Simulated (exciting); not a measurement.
## Mg3ZnO4: the Mg K edge from the Bethe–Salpeter equation

Aim: the Mg K absorption edge of Mg3ZnO4 with the electron–hole interaction treated explicitly, and what each term of the kernel does.

Method: X-ray absorption, core-level Bethe-Salpeter equation, exchange and statically screened direct term, Tamm-Dancoff, all-electron LAPW+lo LDA, in exciting sodium.

## 1. The starting structure

The structure is tetragonal, space group P4/mmm (No. 123). Conventional cell: a = 3.026 Å, b = 3.026 Å, c = 8.553 Å, α = 90.00°, β = 90.00°, γ = 90.00°. Nearest to Zn lie 6 O at 2.14 to 2.16 Å. Mg has 6 O at 2.13 to 2.14 Å nearest. Mg has 6 O at 2.11 to 2.14 Å nearest. O has 6 Mg at 2.14 Å nearest. Nearest to O lie 5 Mg at 2.11 to 2.14 Å and 1 Zn at 2.16 Å. Nearest to O lie 2 Mg at 2.13 Å and 4 Zn at 2.14 Å. Farther neighbours and most contacts between anions are not listed.

Coordinates:

```xyz
8
Lattice="3.0262 0.0000 0.0000 0.0000 3.0262 0.0000 0.0000 0.0000 8.5532" Properties=species:S:1:pos:R:3 pbc="T T T"
Zn    0.0000    0.0000    0.0000
Mg    1.5131    1.5131    2.1346
Mg    0.0000    0.0000    4.2766
Mg    1.5131    1.5131    6.4186
O     1.5131    1.5131    4.2766
O     0.0000    0.0000    6.3886
O     1.5131    1.5131    0.0000
O     0.0000    0.0000    2.1647
```

Differences between curves are given as r.m.s. difference over r.m.s. height.

## 2. The self-consistent potential

The species files are the program's own, with muffin-tin radii set in the input.

Contents of input.xml:

```
<input>
  <title>Mg3ZnO4</title>
  <structure speciespath="." autormt="false" epslat="1.0e-5">
    <crystal>
      <basevect>5.7186684103 0.0000000000 0.0000000000</basevect>
      <basevect>0.0000000000 5.7186684103 0.0000000000</basevect>
      <basevect>0.0000000000 0.0000000000 16.1632735163</basevect>
    </crystal>
    <species speciesfile="Zn.xml" rmt="2.291">
      <atom coord="0.0000000000 0.0000000000 0.0000000000"/>
    </species>
    <species speciesfile="Mg.xml" rmt="2.240">
      <atom coord="0.5000000000 0.5000000000 0.2495700000"/>
      <atom coord="0.0000000000 0.0000000000 0.5000000000"/>
      <atom coord="0.5000000000 0.5000000000 0.7504300000"/>
    </species>
    <species speciesfile="O.xml" rmt="1.631">
      <atom coord="0.5000000000 0.5000000000 0.5000000000"/>
      <atom coord="0.0000000000 0.0000000000 0.7469200000"/>
      <atom coord="0.5000000000 0.5000000000 0.0000000000"/>
      <atom coord="0.0000000000 0.0000000000 0.2530800000"/>
    </species>
  </structure>
  <groundstate do="fromscratch" xctype="LDA_PW" ngridk="5 5 2" rgkmax="6.5" gmaxvr="14" nempty="8" swidth="0.001" maxscl="100" epsengy="1e-5"/>
</input>
```

Run with:

```sh
$ OMP_NUM_THREADS=1 mpirun -n 4 exciting
```

What it wrote:

```text
EXCITING SODIUM started
********************************************************************************
* Ground-state run starting from atomic densities                              *
********************************************************************************
+ Starting initialization                                                      +
 Lattice vectors (cartesian) :
      5.7186684103      0.0000000000      0.0000000000
      0.0000000000      5.7186684103      0.0000000000
      0.0000000000      0.0000000000     16.1632735163
 Reciprocal lattice vectors (cartesian) :
      1.0987147455      0.0000000000      0.0000000000
      0.0000000000      1.0987147455      0.0000000000
      0.0000000000      0.0000000000      0.3887322269
 Unit cell volume                           :     528.5902554881
 Brillouin zone volume                      :       0.4692674730
 Species :    1 (Zn)
     parameters loaded from                 :    Zn.xml
     name                                   :    zinc
     nuclear charge                         :     -30.00000000
     electronic charge                      :      30.00000000
     atomic mass                            :  119198.67800000
     muffin-tin radius                      :       2.29100000
     # of radial points in muffin-tin       :     350
     atomic positions (lattice) :
       1 :   0.00000000  0.00000000  0.00000000
 Species :    2 (Mg)
     parameters loaded from                 :    Mg.xml
     name                                   :    magnesium
     nuclear charge                         :     -12.00000000
     electronic charge                      :      12.00000000
     atomic mass                            :   44305.30463000
     muffin-tin radius                      :       2.24000000
     # of radial points in muffin-tin       :     300
     atomic positions (lattice) :
       1 :   0.50000000  0.50000000  0.24957000
       2 :   0.00000000  0.00000000  0.50000000
       3 :   0.50000000  0.50000000  0.75043000
 Species :    3 (O)
     parameters loaded from                 :    O.xml
     name                                   :    oxygen
     nuclear charge                         :      -8.00000000
     electronic charge                      :       8.00000000
     atomic mass                            :   29165.12203000
     muffin-tin radius                      :       1.63100000
     # of radial points in muffin-tin       :     250
     atomic positions (lattice) :
       1 :   0.50000000  0.50000000  0.50000000
       2 :   0.00000000  0.00000000  0.74692000
       3 :   0.50000000  0.50000000  0.00000000
       4 :   0.00000000  0.00000000  0.25308000
 Total number of atoms per unit cell        :       8
 Spin treatment                             :    spin-unpolarised
 Number of Bravais lattice symmetries       :      16
 Number of crystal symmetries               :      16
 k-point grid                               :       5    5    2
 Total number of k-points                   :      12
 k-point set is reduced with crystal symmetries
 R^MT_min * |G+k|_max (rgkmax)              :       6.50000000
 Species with R^MT_min                      :       3 (O)
 Maximum |G+k| for APW functions            :       3.98528510
 Maximum |G| for potential and density      :      14.00000000
 G-vector grid sizes                        :      27    27    75
 Total number of G-vectors                  :   24509
 Maximum angular momentum used for
     APW functions                          :       8
     computing H and O matrix elements      :       8
     potential and density                  :       8
     inner part of muffin-tin               :       2
 Total nuclear charge                       :     -98.00000000
 Total electronic charge                    :      98.00000000
 Total core charge                          :      26.00000000
 Total valence charge                       :      72.00000000
 Number of empty states                     :       8
 Total number of valence states             :      45
 Maximum Hamiltonian size                   :     637
 Maximum number of plane-waves              :     585
 Total number of local-orbitals             :      52
 Exchange-correlation type                  :       3
     Perdew-Wang, Phys. Rev. B 45, 13244 (1992)
 Smearing scheme                            :    Gaussian
 Smearing width                             :       0.00100000
 Using multisecant Broyden potential mixing
+ Ending initialization                                                        +
********************************************************************************
* Groundstate module started                                                   *
********************************************************************************
 Output level for this task is set to normal
+ Self-consistent loop started                                                 +
 Density and potential initialised from atomic data
+ SCF iteration number :    1                                                  +
 Total energy                               :     -2691.66484217
 _______________________________________________________________
 Fermi energy                               :         0.18973411
 Kinetic energy                             :      2725.97340650
 Coulomb energy                             :     -5268.31856766
 Exchange energy                            :      -141.60636965
 Correlation energy                         :        -7.71331135
 DOS at Fermi energy (states/Ha/cell)       :         0.00000000
 Electron charges :
     core                                   :        26.00000000
     core leakage                           :         0.00017344
     valence                                :        72.00000000
     interstitial                           :         7.01333615
     charge in muffin-tin spheres :
                  atom     1    Zn          :        28.40027075
                  atom     2    Mg          :        10.53524707
                  atom     3    Mg          :        10.55784365
                  atom     4    Mg          :        10.53524707
                  atom     5     O          :         7.76388076
                  atom     6     O          :         7.76035164
                  atom     7     O          :         7.67347127
                  atom     8     O          :         7.76035164
     total charge in muffin-tins            :        90.98666385
     total charge                           :        98.00000000
 Estimated fundamental gap                  :         0.08629207
        valence-band maximum at    9      0.4000  0.0000  0.5000
     conduction-band minimum at    1      0.0000  0.0000  0.0000
[... further iterations ...]
| Convergence targets achieved. Performing final SCF iteration                 +
 Total energy                               :     -2691.69411092
 _______________________________________________________________
 Fermi energy                               :         0.19689304
 Kinetic energy                             :      2721.97739551
 Coulomb energy                             :     -5265.24344547
 Exchange energy                            :      -140.75446093
 Correlation energy                         :        -7.67360002
 DOS at Fermi energy (states/Ha/cell)       :         0.00000000
 Electron charges :
     core                                   :        26.00000000
     core leakage                           :         0.00016714
     valence                                :        72.00000000
     interstitial                           :         8.08697257
     charge in muffin-tin spheres :
                  atom     1    Zn          :        28.73688118
                  atom     2    Mg          :        10.70522910
                  atom     3    Mg          :        10.72557481
                  atom     4    Mg          :        10.70522910
                  atom     5     O          :         7.27783975
                  atom     6     O          :         7.26600580
                  atom     7     O          :         7.23026190
                  atom     8     O          :         7.26600580
     total charge in muffin-tins            :        89.91302743
     total charge                           :        98.00000000
 Estimated fundamental gap                  :         0.09481448
        valence-band maximum at    9      0.4000  0.0000  0.5000
     conduction-band minimum at    1      0.0000  0.0000  0.0000
+ Self-consistent loop stopped                                                 +
 STATE.OUT is written
********************************************************************************
* Groundstate module stopped                                                   *
********************************************************************************
 Total time spent (seconds)                 :        70.94
- CAUTION! Warnings have been written in file WARNING.OUT !                    -
| EXCITING SODIUM stopped                                                      =
```

The job ended after 72 s (4 MPI ranks of Arm Neoverse V1, shared host).

The warnings file holds hints only, no warning.

The mesh shows a gap of 2.58 eV. Core levels (Dirac, from the valence top):

```
atom  level  energy (eV)
  Zn  2s1/2      -1149.8
  Zn  2p1/2      -1013.1
  Zn  2p3/2       -989.3
  Zn  3s1/2       -122.7
  Mg  1s1/2      -1246.2
   O  1s1/2       -499.9
```

## 3. A richer basis for the empty states

Each species file gets more local orbitals, built from u and its energy derivative at 0.15 Ha and u at 0.9 Ha.

input.xml is that of step 2.

Contents of SPECIES.xml, added lines:

```
<lo l="L">  <!-- L = 0, 1, 2 -->
  <wf matchingOrder="0" trialEnergy="0.1500" searchE="false"/>
  <wf matchingOrder="1" trialEnergy="0.1500" searchE="false"/>
  <wf matchingOrder="0" trialEnergy="0.9000" searchE="false"/>
</lo>
```

Run with:

```sh
$ OMP_NUM_THREADS=1 mpirun -n 4 exciting
```

What it wrote:

```text
EXCITING SODIUM started
********************************************************************************
* Ground-state run starting from atomic densities                              *
********************************************************************************
+ Starting initialization                                                      +
[... lattice and species ...]
 Spin treatment                             :    spin-unpolarised
 Number of Bravais lattice symmetries       :      16
[...]
+ Self-consistent loop stopped                                                 +
 STATE.OUT is written
********************************************************************************
* Groundstate module stopped                                                   *
********************************************************************************
 Total time spent (seconds)                 :        67.33
- CAUTION! Warnings have been written in file WARNING.OUT !                    -
| EXCITING SODIUM stopped                                                      =
[key lines of the parts left out:]
Total energy                               :     -2691.69728628
Fermi energy                               :         0.19765207
```

Wall time 69 s (4 MPI ranks).

Against the first ground state the total energy moves by -11 meV an atom and the gap by -0.02 eV.

(Part 1 of 3 ends here.)

[Banner, clock and machine lines of the logs are left out without a mark of their own.]

[Logs are printed without paths, hosts, clocks, repeated set-up lines and the standing remarks that a program may print on its own settings, such as how far it seeks lower states.]

[Hosts, paths, dates, database ids (printed as entryN), source tags and the programs' standing remarks are cut or masked in the printed files.]
